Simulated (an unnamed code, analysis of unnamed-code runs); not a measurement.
# Migration in BaSiO3 (P2_12_12_1): V_O hop (2.7 Å), charge 0

Aim: the barrier of one jump in BaSiO3 (P2_12_12_1) at charge 0: V_O hop (2.7 Å). The model is a cell of 40 host atoms with 1 O taken out; O is the atom that moves.

Main program and level: unnamed code; plane-wave PAW DFT, PBEsol; nudged elastic band between two relaxed defect structures.

This is a report of a sequence of runs, with most program output left out.

**1. Starting point**

The cell holds 39 atoms: 8 Ba, 8 Si and 23 O. Its edges and angles: a = 7.195 Å, b = 7.195 Å, c = 12.452 Å, α = 90.0°, β = 90.0°, γ = 78.5°. It derives from BaSiO3 (space group P2_12_12_1). Nearest the centre at fractional (0.303, 0.546, 0.631): Si13 at 0.82 Å, O28 at 1.37 Å, O34 at 2.25 Å, O32 at 2.34 Å, Ba1 at 2.84 Å, O35 at 2.85 Å, Si15 at 3.33 Å, Ba5 at 3.41 Å.

The cell's shortest repeat is 7.2 Å.

**2. Relaxation of the start point, charge 0**

The ends come first: from an unrelaxed start the top is counted from too high an energy, and the barrier comes out too low. Small random displacements break the symmetry of the ideal sites, so that the defect can distort if it gains by it.

Contents of q0.start/input.yaml:

```yaml
crystal:
  lattice:
    - [4.55150993, 5.57214019, 0.0]
    - [-4.55150993, 5.57214019, 0.0]
    - [0.0, 0.0, 12.45173061]
  atoms:
    - { symbol: Ba, position: [0.27202448, 0.54321118, 0.85837743] }
    - { symbol: Ba, position: [0.77202448, 0.04321118, 0.85837743] }
    - { symbol: Ba, position: [0.45678882, 0.22797552, 0.14162257] }
    - { symbol: Ba, position: [0.95678882, 0.72797552, 0.14162257] }
    - { symbol: Ba, position: [0.29321118, 0.02202448, 0.64162257] }
    - { symbol: Ba, position: [0.79321118, 0.52202448, 0.64162257] }
    - { symbol: Ba, position: [0.47797552, 0.70678882, 0.35837743] }
    - { symbol: Ba, position: [0.97797552, 0.20678882, 0.35837743] }
[... 27 atom lines left out ...]
    - { symbol: O, position: [0.26823027, 0.95076866, 0.04490618] }
    - { symbol: O, position: [0.76823027, 0.45076866, 0.04490618] }
    - { symbol: O, position: [0.04923134, 0.23176973, 0.95509382] }
    - { symbol: O, position: [0.54923134, 0.73176973, 0.95509382] }
basis:
  ecutwfc: 420
  xc_grid: 2
hamiltonian:
  xc: pbesol
kpoints:
  mp_grid: { grid: [1, 1, 1], shift: [0.25, 0.25, 0.25] }
scf:
  occupations: { method: fixed }
  max_iter: 100
output:
  forces: true
relax:
  f_tol: 0.02
  max_steps: 70
  random_displacement: { amplitude: 0.03, seed: 1320 }
```

Launch:

```console
$ dft run input.yaml --threads 4 --pin off --max-ram 7536MiB --backend cpu --events-out ev --progress --plain --runs-dir out
```

Run time: 34 s. Hardware: 4 threads of Arm Neoverse V1, shared host; peak memory 0.85 GiB; 2.2 min of CPU time.

Relaxation path:

```csv
step,energy less that of the first step (eV),largest force component (eV/Å)
1,0.0000,3.6857
2,-0.3491,2.5325
3,-0.7151,0.8106
4,-0.7582,0.3743
5,-0.7762,0.2609
6,-0.7893,0.2006
7,-0.8003,0.0655
8,-0.8017,0.0275
9,-0.8022,0.0140
```

The atoms that moved most (Å, from the sites as typed, ahead of the random displacement, the mean shift of all atoms taken out):

```csv
atom,dx,dy,dz,length
O21,-0.006,-0.165,0.359,0.395
O29,0.019,-0.236,-0.094,0.255
Si13,-0.084,0.147,0.110,0.202
O34,-0.048,0.189,-0.001,0.195
O22,0.005,0.027,0.158,0.160
O33,-0.046,0.143,0.017,0.151
Ba2,0.016,0.025,-0.128,0.132
O28,0.048,-0.095,-0.042,0.114
```

The relaxed structure:

```xyz
39
Lattice="4.5515 5.5721 0.0000 -4.5515 5.5721 0.0000 0.0000 0.0000 12.4517" Properties=species:S:1:pos:R:3 pbc="T T T"
Ba   -1.2224    4.5219   10.6525
Ba    3.3351    4.5704   10.5598
Ba    1.0611    3.8414    1.7097
Ba    1.0364    9.3995    1.7312
Ba    1.1397    1.7656    8.0129
Ba    1.3118    7.3138    8.0017
Ba   -1.0160    6.5813    4.4185
Ba    3.5491    6.6396    4.4496
Si    0.8263    1.6948   11.5174
Si    0.8046    7.2625   11.5156
Si   -1.4669    6.6676    0.9042
Si    3.0975    6.6688    0.8798
Si   -0.8848    4.6257    7.2515
Si   -0.8125    9.9695    7.1875
Si   -3.0647    3.8992    5.3170
Si    1.4224    3.9450    5.3584
O     1.1335    3.2487   11.2318
O     1.0901    8.8221   11.2396
O    -1.1845    5.1029    1.1603
O     3.3819    5.0962    1.0800
O     3.4520    5.8777    7.7472
O     1.1871    2.3483    5.2205
O     1.1941    7.8962    5.0923
O    -3.4138    6.2037   10.3553
O     1.1259    6.2149   10.3411
O    -1.1258    2.0933    2.1004
O    -1.1427    7.6945    2.1008
O    -1.0686    3.3491    8.2883
O    -1.0977    8.7798    8.2363
O    -3.4067    4.9094    4.1056
O     1.1076    4.8770    4.0803
O    -1.4507    4.0692    5.6948
O     3.0629    4.1524    5.6831
O     0.7845    4.5434    6.7842
O     0.8069    9.9504    6.7741
O    -3.0985    6.8155    0.5539
O     1.4616    6.8183    0.5428
O    -0.8122    1.6068   11.8719
O    -0.8217    7.1259   11.8852
```

Neighbours of O28 at the end:

```csv
atom,distance (Å)
Si13,1.655
Ba1,2.644
O34,2.669
Ba6,2.717
O32,2.719
Ba5,2.731
O21,3.091
O35,3.242
```

Numbers from this step:

- free energy: -64829.5933 eV
- largest move from the ideal geometry of this structure, a common shift of the far atoms taken out: 0.4164 Å

The relaxation gained 0.802 eV and ended with a largest force component of 0.014 eV/Å.

**3. Relaxation of the end point, charge 0**

The end point is relaxed in the same cell and settings, so that the two energies compare.

Contents of q0.end/input.yaml:

```yaml
crystal:
  lattice:
    - [4.55150993, 5.57214019, 0.0]
    - [-4.55150993, 5.57214019, 0.0]
    - [0.0, 0.0, 12.45173061]
  atoms:
    - { symbol: Ba, position: [0.27202448, 0.54321118, 0.85837743] }
    - { symbol: Ba, position: [0.77202448, 0.04321118, 0.85837743] }
[... 2 atom lines left out ...]
    - { symbol: Ba, position: [0.29321118, 0.02202448, 0.64162257] }
    - { symbol: Ba, position: [0.79321118, 0.52202448, 0.64162257] }
[... 6 atom lines left out ...]
    - { symbol: Si, position: [0.31338879, 0.48984755, 0.57359168] }
[... 1 atom line left out ...]
    - { symbol: Si, position: [0.01015245, 0.68661121, 0.42640832] }
    - { symbol: Si, position: [0.51015245, 0.18661121, 0.42640832] }
[... 7 atom lines left out ...]
    - { symbol: O, position: [0.1816912, 0.93578528, 0.83096284] }
    - { symbol: O, position: [0.6816912, 0.43578528, 0.83096284] }
[... 2 atom lines left out ...]
    - { symbol: O, position: [0.419974, 0.660198, 0.593644] }
[... 3 atom lines left out ...]
    - { symbol: O, position: [0.20076866, 0.51823027, 0.45509382] }
[... 1 atom line left out ...]
    - { symbol: O, position: [0.48176973, 0.29923134, 0.54490618] }
    - { symbol: O, position: [0.98176973, 0.79923134, 0.54490618] }
[... 3 atom lines left out ...]
    - { symbol: O, position: [0.54923134, 0.73176973, 0.95509382] }
basis:
  ecutwfc: 420
  xc_grid: 2
hamiltonian:
  xc: pbesol
kpoints:
  mp_grid: { grid: [1, 1, 1], shift: [0.25, 0.25, 0.25] }
scf:
  occupations: { method: fixed }
  max_iter: 100
output:
  forces: true
relax:
  f_tol: 0.02
  max_steps: 70
  random_displacement: { amplitude: 0.03, seed: 1320 }
```

The job ended after 32 s (4 threads; peak memory 0.84 GiB; 2 min of CPU time).

Step by step:

```csv
step,energy less that of the first step (eV),largest force component (eV/Å)
1,0.0000,2.2374
2,-0.1650,1.2570
3,-0.4715,0.8924
4,-0.5199,0.4346
5,-0.5338,0.2224
6,-0.5855,0.0903
7,-0.5903,0.0216
8,-0.5907,0.0080
```

The atoms that moved most (Å, from the sites as typed, ahead of the random displacement, the mean shift of all atoms taken out):

```csv
atom,dx,dy,dz,length
Si13,-0.057,-0.087,0.124,0.162
Ba6,-0.094,-0.076,-0.073,0.141
Ba5,0.078,-0.042,-0.044,0.099
O21,0.008,0.006,0.096,0.097
O33,-0.017,0.073,0.017,0.077
O28,-0.002,0.011,-0.070,0.070
O19,-0.006,0.000,-0.067,0.068
Ba7,0.000,-0.064,0.017,0.066
```

Neighbours of O28 at the end:

```csv
atom,distance (Å)
Si13,1.658
Ba5,2.561
O34,2.604
Ba6,2.617
O32,2.670
Ba7,2.889
O29,3.125
O35,3.161
```

This step gave:

```
free energy                                                                                       : -64829.5652 eV
largest move from the ideal geometry of this structure, a common shift of the far atoms taken out : 0.1780 Å
```

The relaxation gained 0.591 eV and ended with a largest force component of 0.0080 eV/Å. The end lies 0.028 eV above the start.

**4. Nudged elastic band, charge 0**

5 movable images are laid between the ends on a pair-potential path, which keeps atoms from colliding in the first guess. Each image feels the true force across the path and a spring force along it. The highest image is set to climb to the top of the path.

This step: plane-wave PAW DFT, PBEsol; nudged elastic band between two relaxed defect structures.

Contents of q0.neb/input.yaml:

```yaml
crystal:
  lattice:
    - [4.55150993, 5.57214019, 0.0]
    - [-4.55150993, 5.57214019, 0.0]
    - [0.0, 0.0, 12.45173061]
  atoms:
    - { symbol: Ba, position: [0.27147432, 0.54004757, 0.85550431] }
    - { symbol: Ba, position: [0.7764881, 0.04373334, 0.84805619] }
    - { symbol: Ba, position: [0.46125583, 0.22813068, 0.1373029] }
    - { symbol: Ba, position: [0.95728939, 0.72958422, 0.13903643] }
    - { symbol: Ba, position: [0.28362986, 0.03322676, 0.64351753] }
    - { symbol: Ba, position: [0.80038471, 0.51217433, 0.64261585] }
    - { symbol: Ba, position: [0.47894367, 0.702172, 0.35485204] }
    - { symbol: Ba, position: [0.98566275, 0.20590677, 0.35734979] }
    - { symbol: Si, position: [0.24284762, 0.06130356, 0.92496095] }
    - { symbol: Si, position: [0.74006732, 0.56329874, 0.92481576] }
    - { symbol: Si, position: [0.43715365, 0.75944271, 0.07261551] }
    - { symbol: Si, position: [0.93867528, 0.25812785, 0.07065928] }
    - { symbol: Si, position: [0.31786953, 0.51227567, 0.58236902] }
    - { symbol: Si, position: [0.80532727, 0.98383708, 0.57722932] }
    - { symbol: Si, position: [0.01321641, 0.68655468, 0.42701244] }
    - { symbol: Si, position: [0.5102562, 0.19773563, 0.43033371] }
    - { symbol: O, position: [0.41603176, 0.16699775, 0.90202901] }
    - { symbol: O, position: [0.91137619, 0.67186826, 0.90265723] }
    - { symbol: O, position: [0.32777053, 0.58802168, 0.09318274] }
    - { symbol: O, position: [0.82880956, 0.08577585, 0.08673347] }
    - { symbol: O, position: [0.90663516, 0.1482065, 0.62217842] }
    - { symbol: O, position: [0.34112288, 0.08031731, 0.41925685] }
    - { symbol: O, position: [0.83971528, 0.57736729, 0.40896201] }
    - { symbol: O, position: [0.18164472, 0.93168873, 0.83163349] }
    - { symbol: O, position: [0.68136143, 0.43398209, 0.83049259] }
    - { symbol: O, position: [0.06415689, 0.31151276, 0.16868519] }
    - { symbol: O, position: [0.56491117, 0.81597638, 0.16871441] }
    - { symbol: O, position: [0.1831283, 0.41791413, 0.66563311] }
    - { symbol: O, position: [0.66724918, 0.90841825, 0.6614573] }
    - { symbol: O, position: [0.06628327, 0.81477019, 0.3297183] }
    - { symbol: O, position: [0.55929871, 0.31594182, 0.32768577] }
    - { symbol: O, position: [0.20577486, 0.52449528, 0.45735117] }
    - { symbol: O, position: [0.70907356, 0.03613361, 0.45641408] }
    - { symbol: O, position: [0.49387227, 0.32150964, 0.54483872] }
    - { symbol: O, position: [0.98151461, 0.80422254, 0.54402808] }
    - { symbol: O, position: [0.27119375, 0.95195041, 0.04448016] }
    - { symbol: O, position: [0.77239041, 0.45125749, 0.04359493] }
    - { symbol: O, position: [0.05496332, 0.23340082, 0.95343146] }
    - { symbol: O, position: [0.54915858, 0.72968738, 0.95450455] }
basis:
  ecutwfc: 420
  xc_grid: 2
hamiltonian:
  xc: pbesol
kpoints:
  mp_grid: { grid: [1, 1, 1], shift: [0.25, 0.25, 0.25] }
scf:
  occupations: { method: fixed }
  max_iter: 100
output:
  forces: true
neb:
  images: 5
  f_tol: 0.05
  climbing: true
  initial_path: idpp
  max_iterations: 45
  order_check: false
  final_atoms:
    - { symbol: Ba, position: [0.27467658, 0.54490781, 0.86171015] }
    - { symbol: Ba, position: [0.77452106, 0.04524166, 0.85566541] }
[... 2 atom lines left out ...]
    - { symbol: Ba, position: [0.29765435, 0.00855592, 0.6380832] }
    - { symbol: Ba, position: [0.77566472, 0.5243935, 0.6358115] }
[... 6 atom lines left out ...]
    - { symbol: Si, position: [0.29902112, 0.48722724, 0.58357651] }
[... 1 atom line left out ...]
    - { symbol: Si, position: [0.00878741, 0.68295504, 0.42763624] }
    - { symbol: Si, position: [0.50830555, 0.18794442, 0.428749] }
[... 7 atom lines left out ...]
    - { symbol: O, position: [0.18619519, 0.9336241, 0.83059433] }
    - { symbol: O, position: [0.68355478, 0.4379486, 0.8294149] }
[... 2 atom lines left out ...]
    - { symbol: O, position: [0.4203591, 0.66033514, 0.58807623] }
[... 3 atom lines left out ...]
    - { symbol: O, position: [0.19533106, 0.51191321, 0.45665967] }
[... 1 atom line left out ...]
    - { symbol: O, position: [0.47761207, 0.29833696, 0.5473476] }
    - { symbol: O, position: [0.98162535, 0.79973881, 0.54528334] }
[... 3 atom lines left out ...]
    - { symbol: O, position: [0.55272213, 0.73247223, 0.95429271] }
```

Wall time 16 min (4 threads); peak memory 2.6 GiB.

Images along the path:

```csv
image,path (Å),energy (eV),"O28: x, y, z (Å)"
0,0.000,0.0000,"-1.069, 3.349, 8.288"
1,1.023,0.3485,"-1.300, 3.849, 8.418"
2,2.046,0.8549,"-1.288, 4.720, 8.426"
3,3.069,2.4372,"-0.865, 5.456, 8.448"
4,3.847,0.2603,"-1.080, 5.550, 8.116"
5,4.625,0.0572,"-1.125, 5.732, 7.837"
6,5.403,0.0281,"-1.092, 6.022, 7.323"
```

Numbers from this step:

```yaml
free_energy: -64827.1561 eV
barrier_forward: 2.437 eV
barrier_backward: 2.409 eV
end_less_start: 0.02807 eV
hop_length: 2.842 Å
```

Track of the atom that was set to move:

```csv
image,x (Å),y (Å),z (Å),nearest neighbour,distance (Å)
0,-1.069,3.349,8.288,Si,1.655
1,-1.3,3.849,8.418,Si,1.634
2,-1.288,4.72,8.426,Si,1.62
3,-0.865,5.456,8.448,Si,1.642
4,-1.08,5.55,8.116,Si,1.654
5,-1.125,5.732,7.837,Si,1.653
6,-1.092,6.022,7.323,Si,1.658
```

The band met its tolerance of 0.05 eV/Å after 28 iterations, with image 3 on top (the start counts as 0). O28, which moves farthest between the ends, has 1 Si at 1.65 Å nearest at the start and 1 Si at 1.64 Å at the top.

**5. Single point at the top of the path, PBEsol**

A single point at the top of the band gives the levels near the gap and the populations there.

This step: plane-wave PAW DFT, PBEsol; single point of a defect supercell on a structure of the PBEsol path.

Contents of q0.top.probe/input.yaml:

```yaml
crystal:
  lattice:
    - [4.55150993, 5.57214019, 0.0]
    - [-4.55150993, 5.57214019, 0.0]
    - [0.0, 0.0, 12.45173061]
  atoms:
    - { symbol: Ba, position: [0.28063925, 0.54446281, 0.86684507] }
    - { symbol: Ba, position: [0.78381533, 0.0469445, 0.84476886] }
[... 2 atom lines left out ...]
    - { symbol: Ba, position: [0.28111293, -0.02613987, 0.63290311] }
    - { symbol: Ba, position: [0.76013393, 0.50840993, 0.63749146] }
[... 6 atom lines left out ...]
    - { symbol: Si, position: [0.30042503, 0.51952596, 0.56803322] }
[... 1 atom line left out ...]
    - { symbol: Si, position: [-0.01370065, 0.67420631, 0.42451333] }
    - { symbol: Si, position: [0.49683183, 0.19145083, 0.42651672] }
[... 7 atom lines left out ...]
    - { symbol: O, position: [0.18412772, 0.9418815, 0.82969476] }
    - { symbol: O, position: [0.71283182, 0.42617881, 0.83434505] }
[... 2 atom lines left out ...]
    - { symbol: O, position: [0.39455189, 0.58466012, 0.67844584] }
[... 3 atom lines left out ...]
    - { symbol: O, position: [0.15812832, 0.48488849, 0.45142154] }
[... 1 atom line left out ...]
    - { symbol: O, position: [0.46721177, 0.32367475, 0.53897637] }
    - { symbol: O, position: [0.95984122, 0.79208604, 0.54232064] }
[... 3 atom lines left out ...]
    - { symbol: O, position: [0.55422477, 0.72166794, 0.95258073] }
basis:
  ecutwfc: 420
  xc_grid: 2
hamiltonian:
  xc: pbesol
kpoints:
  mp_grid: { grid: [1, 1, 1], shift: [0.25, 0.25, 0.25] }
scf:
  occupations: { method: fixed }
  max_iter: 100
output:
  forces: true
  eigenvalues: true
  eigenstates: { localisation: true }
  populations: true
  write_density: true
  write_potential: true
  volumetric_format: npy
  elf: true
checkpoint:
  write: "../q0.top.probe.run"
  compress: false
  write_wavefunctions: false
  write_every: 100000
```

Wall time 11 s (4 threads); peak memory 0.89 GiB.

This step gave:

```
free energy : -64827.1561 eV
```

From eigenstates.tsv, first k-point; energies on the run's zero. The participation number counts the atoms that a state is spread over, of 39; bands count from 0.

```csv
spin,band,energy (eV),occupation,participation,largest share on,share
both,119,5.289,2.00,11.9,O23,0.22
both,120,5.369,2.00,14.8,O20,0.13
both,121,5.391,2.00,13.5,O23,0.16
both,122,5.432,2.00,10.9,O17,0.17
both,123,5.465,2.00,12.2,O31,0.15
both,124,8.334,2.00,4.9,Si13,0.38
both,125,9.296,0.00,5.5,Si13,0.38
both,126,10.868,0.00,20.3,Si13,0.12
both,127,11.061,0.00,26.7,Ba1,0.08
both,128,11.152,0.00,25.6,Ba6,0.09
both,129,11.334,0.00,25.2,Ba6,0.09
```

Under PBEsol at one point at (¼, ¼, ¼), the highest filled state is spread over 5 of 39 atoms, and the lowest empty one, 0.96 eV above it, is spread over 5 of 39 atoms.

Valence electrons by atom (Löwdin), nearest atoms first, with the excess over far atoms of the same element, which can also hold differences between inequivalent host sites (the log counts sites from 0):

```csv
atom,distance from the centre (Å),electrons,excess
Si13,0.81,3.073,0.591
O28,0.96,6.981,0.051
O34,2.13,6.800,-0.131
O32,2.55,6.832,-0.098
Ba1,2.94,8.228,0.034
O35,2.95,6.836,-0.095
Ba5,3.05,8.281,0.087
Ba6,3.25,8.262,0.068
```

Electrostatic potential energy in the ac plane at fractional y = 0.546, through the centre, with atoms of Ba and Si and O within 0.45 Å of it. With pseudopotentials it is smooth inside the atoms' cores, unlike the true potential.

Ten even steps from '0' (-36 eV) to '9' (12 eV), each cell a mean:
```
99988778999986212689
99864234789983000489
99731001489986212689
99731001489998778999
99864224799999999999
99988788999999999999
99999986579987656789
99999961039973112479
99998654469852000368
99983002689863112479
99972000589987656789
99876435899999999999
87326888999999999998
66336999999999942487
78889998877899821388
99999998755789987899
99999998766789999999
99999999888899999999
99999999999999999999
89999999999999999998
88999954699999999988
88999831499999999998
99999987899999857999
99999999999998767899
```
Columns run along a (7.2 Å; values clipped at the 3rd and 97th percentile), rows up along c (12.5 Å). Atoms in or near the plane, at fractional coordinates: Ba at (0.28, 0.87), Ba at (0.76, 0.64), Si at (0.76, 0.93), Si at (0.30, 0.57), O at (0.34, 0.11), O at (0.80, 0.40), O at (0.39, 0.68), O at (0.16, 0.45).

Valence density in the ac plane at fractional y = 0.546, through the centre, with atoms of Ba and Si and O within 0.45 Å of it. It is the smooth field of the valence electrons, not physical close to the nuclei.

Ten steps, logarithmic in the rise over the least value, from '0' (0.0 e/Å³) to '9' (5.2 e/Å³), each cell a mean:
```
21123443211234444433
32346666422234323444
32467567632235544444
22467567631245654322
01246666421234542110
00023444432122332100
00011357864224554320
00112479985346766641
11223468874356656642
11234345542246766641
12344333331124555321
24555444321011222222
46887532211001345433
46887421222113589864
34554212344323689864
22221113455432456542
00000012455421122211
00000001233210000000
11000011111000000001
22111244321000000112
32212578742101122223
22113689853112454322
11012466542124676431
10001223221124566421
```
Columns run along a (7.2 Å), rows up along c (12.5 Å). Atoms in or near the plane, at fractional coordinates: Ba at (0.28, 0.87), Ba at (0.76, 0.64), Si at (0.76, 0.93), Si at (0.30, 0.57), O at (0.34, 0.11), O at (0.80, 0.40), O at (0.39, 0.68), O at (0.16, 0.45).

ELF in the ac plane at fractional y = 0.546, through the centre, with atoms of Ba and Si and O within 0.45 Å of it. It is the smooth field of the valence electrons, not physical close to the nuclei.

Ten even steps from '0' (0.01) to '9' (0.86), each cell a mean:
```
21025543101222343333
51279999610222121566
41497128940135532466
21597128940258873223
00489988510257752100
00023333331012211000
00001368996114777630
02443588797259879972
03786579985279416982
02698435541169879961
01356443431026887410
24566546531000111100
58988633210002577642
48988620111004898973
25665201466313898884
11111004788621599863
00000003677620145420
00000001244310000000
00000011000000000000
21001577631000000012
32103899973000231013
21005998984003787311
00003788851015899620
00000123210013798510
```
Columns run along a (7.2 Å), rows up along c (12.5 Å). Atoms in or near the plane, at fractional coordinates: Ba at (0.28, 0.87), Ba at (0.76, 0.64), Si at (0.76, 0.93), Si at (0.30, 0.57), O at (0.34, 0.11), O at (0.80, 0.40), O at (0.39, 0.68), O at (0.16, 0.45).

The distance between the highest filled and the lowest empty level goes from 3.30 eV at the start to 0.96 eV at the top.

**6. What came out**

| Quantity | Value |
| --- | --- |
| barrier forward | 2.44 eV |
| barrier backward | 2.41 eV |
| end less start | 0.03 eV |
| hop length | 2.84 Å |
| band iterations, as the log counts them | 28 |

The top of the band lies 2.44 eV above the start and 2.41 eV above the end. With an assumed prefactor of 1e13 per second it gives one hop a second along this one path at about 940 K; whether such hops link up through the crystal wasn't checked. The order of the top as a saddle was not checked for all atoms, so a bent path could be lower. Keep in mind: one k-point off the zone centre stands for the whole zone; periodic copies of the defect are only 7.2 Å apart; spin–orbit coupling, which can matter with heavy atoms, is left out.

[Logs are printed without paths, hosts, clocks, repeated set-up lines and the standing remarks that a program may print on its own settings, such as how far it seeks lower states.]

[Hosts, paths, dates, database ids (printed as entryN), source tags and the programs' standing remarks are cut or masked in the printed files.]
